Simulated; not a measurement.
## Charge state +2 of V_O (site 2) in ZrO2 (P2_1/c)

How does the lattice of ZrO2 (P2_1/c) respond to V_O (site 2) at charge +2, and which states lie at the filling edge? The model is a cell of 96 host atoms with 1 O taken out.

Calculated with an electronic-structure code; plane-wave PAW DFT, r2SCAN and PBEsol; relaxation and single points of a defect supercell at fixed charge in a uniform background.

### Step 1. The structure

The cell holds 95 atoms: 32 Zr and 63 O. Cell: a = 10.304 Å, b = 10.454 Å, c = 10.658 Å, α = 90.0°, β = 99.4°, γ = 90.0°. It derives from ZrO2 (space group P2_1/c). Nearest the centre at fractional (0.725, 0.371, 0.489): Zr51 at 2.15 Å, Zr49 at 2.17 Å, Zr61 at 2.26 Å, Zr87 at 2.27 Å, O71 at 2.55 Å, O66 at 2.59 Å, O67 at 2.67 Å, O56 at 2.67 Å. The cell carries charge +2.

Screening for the image-charge correction: ε∞ = principal values (4.99, 5.46, 5.48), ε0 = principal values (17.55, 22.75, 24.92), computed on the host (DFPT, PBEsol, on the r2SCAN cell), and a cell off the functional's own equilibrium shifts the ionic part.

The cell's shortest repeat is 10.3 Å.

### Step 2. Relaxing the atoms, r2SCAN

Each atom starts 0.05 Å or so off its site in a random direction. Forces are taken at one point at (¼, ¼, ¼). The cell holds 2 electrons fewer than the neutral one, with a uniform background that keeps it neutral on the whole.

qp2.relax/input.yaml

```yaml
crystal:
  lattice:
    - [10.30448712, 0.0, 0.00352834]
    - [0.0, 10.45403705, 0.0]
    - [-1.74354127, 0.0, 10.51483505]
  atoms:
    - { symbol: Zr, position: [0.36192815, 0.47894413, 0.39512011] }
    - { symbol: Zr, position: [0.36192815, 0.27105587, 0.14512011] }
    - { symbol: Zr, position: [0.13807185, 0.22894413, 0.35487989] }
[... 1 atom line left out ...]
    - { symbol: O, position: [0.0346024, 0.08315554, 0.42201239] }
[... 4 atom lines left out ...]
    - { symbol: O, position: [0.22480158, 0.37131398, 0.48895345] }
    - { symbol: O, position: [0.4653976, 0.33315554, 0.32798761] }
    - { symbol: O, position: [0.4653976, 0.41684446, 0.07798761] }
[... 1 atom line left out ...]
    - { symbol: Zr, position: [0.36192815, 0.27105587, 0.64512011] }
[... 3 atom lines left out ...]
    - { symbol: O, position: [0.0346024, 0.16684446, 0.67201239] }
    - { symbol: O, position: [0.27519842, 0.12868602, 0.51104655] }
[... 3 atom lines left out ...]
    - { symbol: O, position: [0.4653976, 0.33315554, 0.82798761] }
    - { symbol: O, position: [0.4653976, 0.41684446, 0.57798761] }
[... 4 atom lines left out ...]
    - { symbol: O, position: [0.0346024, 0.58315554, 0.42201239] }
[... 10 atom lines left out ...]
    - { symbol: Zr, position: [0.13807185, 0.52105587, 0.60487989] }
[... 1 atom line left out ...]
    - { symbol: O, position: [0.0346024, 0.66684446, 0.67201239] }
[... 6 atom lines left out ...]
    - { symbol: Zr, position: [0.86192815, 0.47894413, 0.39512011] }
    - { symbol: Zr, position: [0.86192815, 0.27105587, 0.14512011] }
    - { symbol: Zr, position: [0.63807185, 0.22894413, 0.35487989] }
[... 1 atom line left out ...]
    - { symbol: O, position: [0.5346024, 0.08315554, 0.42201239] }
    - { symbol: O, position: [0.5346024, 0.16684446, 0.17201239] }
[... 1 atom line left out ...]
    - { symbol: O, position: [0.72480158, 0.37868602, 0.23895345] }
    - { symbol: O, position: [0.77519842, 0.12131398, 0.26104655] }
    - { symbol: O, position: [0.9653976, 0.33315554, 0.32798761] }
[... 1 atom line left out ...]
    - { symbol: Zr, position: [0.86192815, 0.47894413, 0.89512011] }
    - { symbol: Zr, position: [0.86192815, 0.27105587, 0.64512011] }
    - { symbol: Zr, position: [0.63807185, 0.22894413, 0.85487989] }
    - { symbol: Zr, position: [0.63807185, 0.02105587, 0.60487989] }
[... 1 atom line left out ...]
    - { symbol: O, position: [0.5346024, 0.16684446, 0.67201239] }
    - { symbol: O, position: [0.77519842, 0.12868602, 0.51104655] }
    - { symbol: O, position: [0.72480158, 0.37868602, 0.73895345] }
    - { symbol: O, position: [0.77519842, 0.12131398, 0.76104655] }
[... 1 atom line left out ...]
    - { symbol: O, position: [0.9653976, 0.33315554, 0.82798761] }
    - { symbol: O, position: [0.9653976, 0.41684446, 0.57798761] }
    - { symbol: Zr, position: [0.86192815, 0.97894413, 0.39512011] }
[... 1 atom line left out ...]
    - { symbol: Zr, position: [0.63807185, 0.72894413, 0.35487989] }
    - { symbol: Zr, position: [0.63807185, 0.52105587, 0.10487989] }
    - { symbol: O, position: [0.5346024, 0.58315554, 0.42201239] }
    - { symbol: O, position: [0.5346024, 0.66684446, 0.17201239] }
[... 2 atom lines left out ...]
    - { symbol: O, position: [0.77519842, 0.62131398, 0.26104655] }
    - { symbol: O, position: [0.72480158, 0.87131398, 0.48895345] }
[... 3 atom lines left out ...]
    - { symbol: Zr, position: [0.86192815, 0.77105587, 0.64512011] }
[... 1 atom line left out ...]
    - { symbol: Zr, position: [0.63807185, 0.52105587, 0.60487989] }
[... 1 atom line left out ...]
    - { symbol: O, position: [0.5346024, 0.66684446, 0.67201239] }
    - { symbol: O, position: [0.77519842, 0.62868602, 0.51104655] }
[... 1 atom line left out ...]
    - { symbol: O, position: [0.77519842, 0.62131398, 0.76104655] }
[... 2 atom lines left out ...]
    - { symbol: O, position: [0.9653976, 0.91684446, 0.57798761] }
  host:
    repeats: [2, 2, 2]
    atoms:
      - { symbol: Zr, position: [0.7238563, 0.95788826, 0.79024022] }
      - { symbol: Zr, position: [0.7238563, 0.54211174, 0.29024022] }
      # ... 10 more atoms of the perfect host
total_charge: 2
basis:
  ecutwfc: 500
  xc_grid: 2
hamiltonian:
  xc: r2scan
  pseudopotentials: { kind: paw, paw: { folder: soft_1 } }
kpoints:
  mp_grid: { grid: [1, 1, 1], shift: [0.25, 0.25, 0.25] }
scf:
  occupations: { method: fixed }
  max_iter: 100
output:
  forces: true
  charged_corrections:
    epsilon: [[5.41, 0.0, 0.17], [0.0, 5.46, 0.0], [0.17, 0.0, 5.06]]
    static_epsilon: [[24.57, 0.0, 1.56], [0.0, 22.75, 0.0], [1.56, 0.0, 17.9]]
    defect_position: [0.724802, 0.371314, 0.488953]
relax:
  f_tol: 0.02
  max_steps: 80
  random_displacement: { amplitude: 0.05, seed: 2185 }
checkpoint:
  write: "../qp2.relax.run"
  compress: false
  write_wavefunctions: true
  write_every: 100000
```

Run with:

```console
$ dft run input.yaml --threads 8 --pin off --max-ram 15073MiB --backend cpu --events-out ev --progress --plain --runs-dir out
```

Numbers of over 12 decimals in the logs are rounded to 6 here.

Output:

```text
[... repeated set-up lines and file paths are left out, and long positions are rounded to six places ...]
Engine: dft, aarch64-unknown-linux-gnu
Pseudopotentials: kind: paw
Pseudopotential: Zr, paw, valence charge 12, recommended cutoff 500 eV (meta_gga), soft_1/Zr.paw
Pseudopotential: O, paw, valence charge 6, recommended cutoff 500 eV (meta_gga), soft_1/O.paw
Functional definition: r2SCAN
  parameter k0 = 0.174
  parameter k1 = 0.065
  parameter a1 = 4.9479
  exchange = r2scan_x(k0 = k0, k1 = k1, a1 = a1)
  correlation = r2scan_c
Crystal: 95 atoms, lattice volume = 1132.759 Å³
Basis set: ecut = 500 eV, 28759 PW (Γ), exchange–correlation on 160×160×160 points (8 copies of the dense FFT grid, shifted against one another)
Bands: 475, of which v1, the nominal top of the filled ones, is band 380 counted from 1 (379 counted from 0)
Symmetry: 1 space group operations
k-points: 1
Non-local potential: Zr, projectors of the file, l = 0: 3, l = 1: 2, l = 2: 2, l = 3: 1
Non-local potential: O, projectors of the file, l = 0: 2, l = 1: 2, l = 2: 1
PAW form: soft (Blöchl's): semilocal exchange-correlation on the pseudo side does not see the compensation charge
PAW frozen core: Zr, regenerated for the run's functional (the file was generated under x = pbe(κ = 0.804, μ = 0.219515), c = pbe(β = 0.066725))
PAW frozen core: O, regenerated for the run's functional (the file was generated under x = pbe(κ = 0.804, μ = 0.219515), c = pbe(β = 0.066725))
PAW one-centre angular grid: Zr, 590 points (default); XC on 160 Gauss nodes
PAW one-centre angular grid: O, 302 points (default); XC on 160 Gauss nodes
Initial density: superposition of atomic densities (chi_scale 0.1, normalization cell, long waves kept (reshape's long-wave potential 0.30 eV rms))
Initial wavefunctions: pseudopotential atomic-orbital guess
Functional: x = r2scan, c = r2scan; τ floored in thin density (d = 2e-4 eV/Å³)
SCF iter   1: F=—  HF=-170271.129528 eV  |F-HF|=—  |Δ(HF+E_count)|=         —  Δρ=6.51e-2  dr2=5.07e1  dr2_τ=8.68e0  ethr=3.10e-3  ⟨swp⟩=5.0  Hψ=1296  notcnv=0  defer=93
preconditioner: auto → Resta (q_TF=auto, 2.553 Å⁻¹)  ε∞=3.7  [insulator: Δε(μ)=1.661 eV  Ē_g=17.794 eV  n_scr=316 (ndim 8)  ℏωp=29.1 eV  f_vac=0.000  ε∞_Penn≈3.7]
SCF iter   2: F=—  HF=-170270.167193 eV  |F-HF|=—  |Δ(HF+E_count)|=   9.62e-1  Δρ=3.69e-2  dr2=1.10e1  dr2_τ=1.57e0  ethr=3.10e-3  ⟨swp⟩=3.0  Hψ=765  notcnv=0  defer=92
SCF iter   3: F=—  HF=-170272.697585 eV  |F-HF|=—  |Δ(HF+E_count)|=    2.53e0  Δρ=1.51e-2  dr2=3.26e0  dr2_τ=2.39e-1  ethr=1.44e-3  ⟨swp⟩=3.0  Hψ=578  notcnv=0  defer=93
SCF iter   4: F=—  HF=-170272.616174 eV  |F-HF|=—  |Δ(HF+E_count)|=   8.14e-2  Δρ=3.80e-3  dr2=1.41e-1  dr2_τ=1.41e-2  ethr=4.28e-4  ⟨swp⟩=3.0  Hψ=762  notcnv=0  defer=93
SCF iter   5: F=—  HF=-170272.644769 eV  |F-HF|=—  |Δ(HF+E_count)|=   2.86e-2  Δρ=2.26e-3  dr2=5.35e-2  dr2_τ=5.76e-3  ethr=1.86e-5  ⟨swp⟩=3.0  Hψ=640  notcnv=0  defer=93
SCF iter   6: F=—  HF=-170272.642155 eV  |F-HF|=—  |Δ(HF+E_count)|=   2.61e-3  Δρ=5.04e-4  dr2=2.82e-3  dr2_τ=3.04e-4  ethr=7.04e-6  ⟨swp⟩=2.0  Hψ=634  notcnv=0  defer=93
SCF iter   7: F=—  HF=-170272.640768 eV  |F-HF|=—  |Δ(HF+E_count)|=   1.39e-3  Δρ=2.29e-4  dr2=5.08e-4  dr2_τ=6.63e-5  ethr=3.71e-7  ⟨swp⟩=2.0  Hψ=825  notcnv=0  defer=93
SCF iter   8: F=—  HF=-170272.640803 eV  |F-HF|=—  |Δ(HF+E_count)|=   3.53e-5  Δρ=9.24e-5  dr2=8.37e-5  dr2_τ=1.02e-5  ethr=6.68e-8  ⟨swp⟩=2.0  Hψ=637  notcnv=0  defer=93
SCF iter   9: F=-170272.640809 eV  HF=-170272.640807 eV  |F-HF|=2.45e-6  |Δ(HF+E_count)|=   3.19e-6  Δρ=2.31e-5  dr2=5.63e-6  dr2_τ=6.54e-7  ethr=1.32e-9  ⟨swp⟩=3.0  Hψ=1525  notcnv=0
SCF 1 converged in 9 iterations: F = -170272.640809 eV  dr2 = 5.63e-6
  greatest PAW one-centre occupation: 1.005 electrons in one spin orbital (limit 2), on the Zr atom at site 3 (counted from 0), in its partial waves of l = 0
relax step   1: F+E_penalty+E_count = -170272.64080900 eV  Δ(F+E_penalty+E_count) = +0.000e0 eV  max|allowed force component| = 3.632e0 eV/Å  Δτ_max = 0.0000 Å  (9 SCF iters, dr2 threshold 1.00e-5 eV, accepted)
[... the SCF cycles and remarks between the steps are left out from here to the last step ...]
relax step   2: F+E_penalty+E_count = -170276.83945266 eV  Δ(F+E_penalty+E_count) = -4.199e0 eV  max|allowed force component| = 8.849e-1 eV/Å  Δτ_max = 0.1994 Å  (7 SCF iters, dr2 threshold 1.00e-4 eV, accepted)
relax step   3: F+E_penalty+E_count = -170277.44081362 eV  Δ(F+E_penalty+E_count) = -6.014e-1 eV  max|allowed force component| = 2.004e-1 eV/Å  Δτ_max = 0.2000 Å  (7 SCF iters, dr2 threshold 4.89e-5 eV, accepted)
relax step   4: F+E_penalty+E_count = -170277.47423057 eV  Δ(F+E_penalty+E_count) = -3.342e-2 eV  max|allowed force component| = 4.457e-2 eV/Å  Δτ_max = 0.0425 Å  (6 SCF iters, dr2 threshold 2.51e-6 eV, accepted)
SCF iter   1: F=—  HF=-170277.472527 eV  |F-HF|=—  |Δ(HF+E_count)|=         —  Δρ=5.04e-4  dr2=2.01e-3  dr2_τ=3.97e-2  ethr=2.89e-6  ⟨swp⟩=5.0  Hψ=1032  notcnv=0  defer=93
SCF iter   2: F=—  HF=-170277.477322 eV  |F-HF|=—  |Δ(HF+E_count)|=   4.79e-3  Δρ=2.75e-4  dr2=5.91e-4  dr2_τ=5.36e-5  ethr=2.64e-7  ⟨swp⟩=2.0  Hψ=889  notcnv=0  defer=93
SCF iter   3: F=—  HF=-170277.477295 eV  |F-HF|=—  |Δ(HF+E_count)|=   2.64e-5  Δρ=1.10e-4  dr2=9.42e-5  dr2_τ=1.88e-5  ethr=7.78e-8  ⟨swp⟩=2.0  Hψ=634  notcnv=0  defer=91
SCF iter   4: F=—  HF=-170277.475493 eV  |F-HF|=—  |Δ(HF+E_count)|=   1.80e-3  Δρ=3.87e-5  dr2=8.70e-6  dr2_τ=1.90e-6  ethr=1.24e-8  ⟨swp⟩=2.0  Hψ=636  notcnv=0  defer=91
SCF iter   5: F=—  HF=-170277.475498 eV  |F-HF|=—  |Δ(HF+E_count)|=   4.78e-6  Δρ=1.70e-5  dr2=1.70e-6  dr2_τ=1.85e-7  ethr=1.14e-9  ⟨swp⟩=2.0  Hψ=634  notcnv=0  defer=91
SCF iter   6: F=—  HF=-170277.475499 eV  |F-HF|=—  |Δ(HF+E_count)|=   1.32e-6  Δρ=3.44e-6  dr2=1.00e-7  dr2_τ=1.02e-8  ethr=2.23e-10  ⟨swp⟩=2.0  Hψ=729  notcnv=0  defer=91
SCF iter   7: F=-170277.475499 eV  HF=-170277.475499 eV  |F-HF|=1.67e-8  |Δ(HF+E_count)|=   4.02e-8  Δρ=1.81e-6  dr2=2.90e-8  dr2_τ=3.47e-9  ethr=1.32e-11  ⟨swp⟩=4.0  Hψ=1355  notcnv=0
SCF 5 converged in 7 iterations: F = -170277.475499 eV  dr2 = 2.90e-8
relax step   5: F+E_penalty+E_count = -170277.47549906 eV  Δ(F+E_penalty+E_count) = -1.268e-3 eV  max|allowed force component| = 1.571e-2 eV/Å  Δτ_max = 0.0144 Å  (7 SCF iters, accepted)
NSCF: frozen V_eff on 1 k-points
the band table was solved once a step of the walk had ended and its energy, with any forces and stress, was formed, with the checks that follow a solve (2008 applications of the Hamiltonian). They found nothing against the state; [...]
iter 1 solved again at ethr=3.78e-12 eV; its pass at ethr=3.10e-3 eV (dr2=2.87e-8 eV) is discarded
SCF iter   1: F=—  HF=-170277.475499 eV  |F-HF|=—  |Δ(HF+E_count)|=         —  Δρ=1.80e-6  dr2=2.90e-8  dr2_τ=3.47e-9  ethr=3.78e-12  ⟨swp⟩=3.0  Hψ=1714  notcnv=0
SCF iter   2: F=-170277.475499 eV  HF=-170277.475499 eV  |F-HF|=8.73e-10  |Δ(HF+E_count)|=   2.91e-9  Δρ=5.28e-7  dr2=2.78e-9  dr2_τ=8.82e-10  ethr=3.78e-12  ⟨swp⟩=4.0  Hψ=1110  notcnv=0
SCF 6 converged in 2 iterations: F = -170277.475499 eV  dr2 = 2.78e-9
NSCF: frozen V_eff on 1 k-points
the band table was solved once a step of the walk had ended and its energy, with any forces and stress, was formed, with the checks that follow a solve (1340 applications of the Hamiltonian). They found nothing against the state; [...]
SCF converged after 2 iterations
Free energy (F): -170277.475499 eV
Harris-Foulkes:  -170277.475499 eV  (|F-HF|=8.73e-10)
Internal energy: -170277.475499 eV  (E = F + TS)
E sigma→0 (E₀):  -170277.475499 eV
Fermi energy:    9.852526 eV
--- Per-component energies (eV) ---
  E_band       = -3730.509644
  E_kinetic    = 20832.691773
  E_local      = -40300.426599  (includes V_loc(G=0)·N_el)
  E_nonlocal   = 5540.459032
  E_hartree    = 14122.763721
  E_xc         = -9294.976240
  E_vxc        = -12983.153485  (∫ρ·V_xc dr)
  E_paw        = -105750.378462  (= ΣΔE_a)
  E_vpaw       = -5859.273695  (= ΣTr[D̂ρ^β])
  E_aug_tail   = 0.016747  (compensation charges beyond the density's cutoff)
  E_vtau       = 793.650483  (kinetic-family band-sum trace: ∫τ·v_τ [+ j·A + Jᵃ·Aᵃ] dr)
  E_ewald      = -55420.341443
  E_core_change = -7.284029  (= ΣΔE_core)
  E_smearing   = -0.000000  (= −TS)
  E_closure    = -0.000000  (closes the sum)
  E_deformation_potential = 40.086596  (in the stress; not in F)
  Σ components = -170277.475499   (vs F -170277.475499, Δ=0.00e0)
--- Forces (eV/Å), atoms counted from 1 ---
  atom   1  Zr    -0.00214058    -0.00286017    -0.00512662
  atom   2  Zr    -0.00519613     0.00369122    -0.00850790
  [... 8 atoms left out ...]
  atom  11  O      0.00056856     0.00419504     0.00319607
  [... 37 atoms left out ...]
  atom  49  Zr     0.00278084    -0.00319324     0.00397453
  [... 1 atom left out ...]
  atom  51  Zr     0.00506516    -0.00073566     0.00530331
  [... 4 atoms left out ...]
  atom  56  O      0.00222907     0.00224169    -0.00074195
  [... 4 atoms left out ...]
  atom  61  Zr     0.00494142    -0.00035031     0.00691523
  [... 4 atoms left out ...]
  atom  66  O     -0.00420579     0.01150108     0.00724457
  atom  67  O     -0.00298741    -0.00211670    -0.00000023
  [... 3 atoms left out ...]
  atom  71  O     -0.00301750    -0.00474702    -0.00480445
  [... 15 atoms left out ...]
  atom  87  Zr     0.00133288    -0.00145605    -0.00235158
  [... 2 atoms left out ...]
  atom  90  O     -0.00767499    -0.00431470    -0.00435267
  [... 5 atoms left out ...]
  max |Σ_I F_I| component: 9.43e-4 eV/Å
--- Charged-cell corrections in eV (Makov–Payne, q = +2.000 e, ε = [[24.570, 0.000, 1.560], [0.000, 22.750, 0.000], [1.560, 0.000, 17.900]]) ---
  F (periodic)     = -170277.475499  (uncorrected; the corrections below are reported, never added to it)
  E_corr1          = +0.361692  (monopole, q²α_M/2ε̄L, of the cell on which ε is isotropic)
  F Makov-Payne    = -170277.113807  (F + E_corr1; no measured alignment; for a localised charge, not one spread in a band: unchecked)
  no potential alignment in this run, which stands beside a crystal: run the host's input off dft write-host-input, and read the two finished runs by dft place-levels (neither reads a slab, a wire or a sheet, whose cell leaves a vacuum)
--- Band table (eV) ---
  k-point 0: bands = ["-39.3066", "-39.1125", "-39.0737", "-39.0616", [... 467 left out ...] "17.3139", "17.3370", "17.3855", "17.4194"]
--- Relaxed structure (5 steps of the walk, 5 accepted, 0 SCFs on fresh bases) ---
  F+E_penalty+E_count = -170277.47549906 eV   max|allowed force component| = 1.571e-2 eV/Å
  atoms:
    - { symbol: Zr, position: [0.361998, 0.478189, 0.396163] }
    - { symbol: Zr, position: [0.358921, 0.271702, 0.144172] }
    [... 8 atoms left out ...]
    - { symbol: O, position: [0.468069, 0.332984, 0.327822] }
    [... 37 atoms left out ...]
    - { symbol: Zr, position: [0.875318, 0.487805, 0.387534] }
    [... 1 atom left out ...]
    - { symbol: Zr, position: [0.628699, 0.218718, 0.340012] }
    [... 4 atoms left out ...]
    - { symbol: O, position: [0.724691, 0.377984, 0.253103] }
    [... 4 atoms left out ...]
    - { symbol: Zr, position: [0.872398, 0.263527, 0.658617] }
    [... 4 atoms left out ...]
    - { symbol: O, position: [0.763784, 0.159911, 0.507475] }
    - { symbol: O, position: [0.725495, 0.379349, 0.728464] }
    [... 3 atoms left out ...]
    - { symbol: O, position: [0.940443, 0.416012, 0.568045] }
    [... 15 atoms left out ...]
    - { symbol: Zr, position: [0.630726, 0.531634, 0.611924] }
    [... 2 atoms left out ...]
    - { symbol: O, position: [0.772259, 0.622962, 0.510273] }
    [... 5 atoms left out ...]
```

Elapsed: 2.1 min, on 8 threads of Arm Neoverse V2, shared host; peak memory 4.2 GiB; 16 min of CPU time.

Step by step:

```csv
step,energy less that of the first step (eV),largest force component (eV/Å)
1,0.0000,3.6324
2,-4.1986,0.8849
3,-4.8000,0.2004
4,-4.8334,0.0446
5,-4.8347,0.0157
```

The atoms that moved most (Å, from the sites as typed, ahead of the random displacement, the mean shift of all atoms taken out):

```csv
atom,dx,dy,dz,length
O66,-0.113,0.328,-0.040,0.349
O71,-0.242,-0.007,-0.107,0.264
Zr51,-0.073,-0.106,-0.159,0.204
Zr49,0.149,0.094,-0.082,0.194
Zr61,0.083,-0.077,0.140,0.180
Zr87,-0.090,0.112,0.072,0.160
O56,-0.028,-0.006,0.147,0.149
O67,0.024,0.008,-0.112,0.115
```

The largest force component ends at 0.0157 eV/Å, within the tolerance of 0.02 eV/Å. The energy fell by 4.83 eV, counted from the randomly displaced start.

Neighbours of the ideal centre at the end:

```csv
atom,distance (Å)
O66,2.249
O71,2.292
Zr51,2.352
Zr49,2.367
Zr87,2.425
Zr61,2.440
O56,2.515
O67,2.553
```

[end of part 1 of 2]

[Logs are printed without paths, hosts, clocks, repeated set-up lines and the standing remarks that a program may print on its own settings, such as how far it seeks lower states.]

[Hosts, paths, dates, database ids (printed as entryN), source tags and the programs' standing remarks are cut or masked in the printed files.]

[A defect's name tells the site on which it was built; relaxed atoms can leave that site.]

[For some hosts the program warned that the k-mesh of the response run may be too coarse for force constants and the static dielectric constant; such warnings are not shown here.]
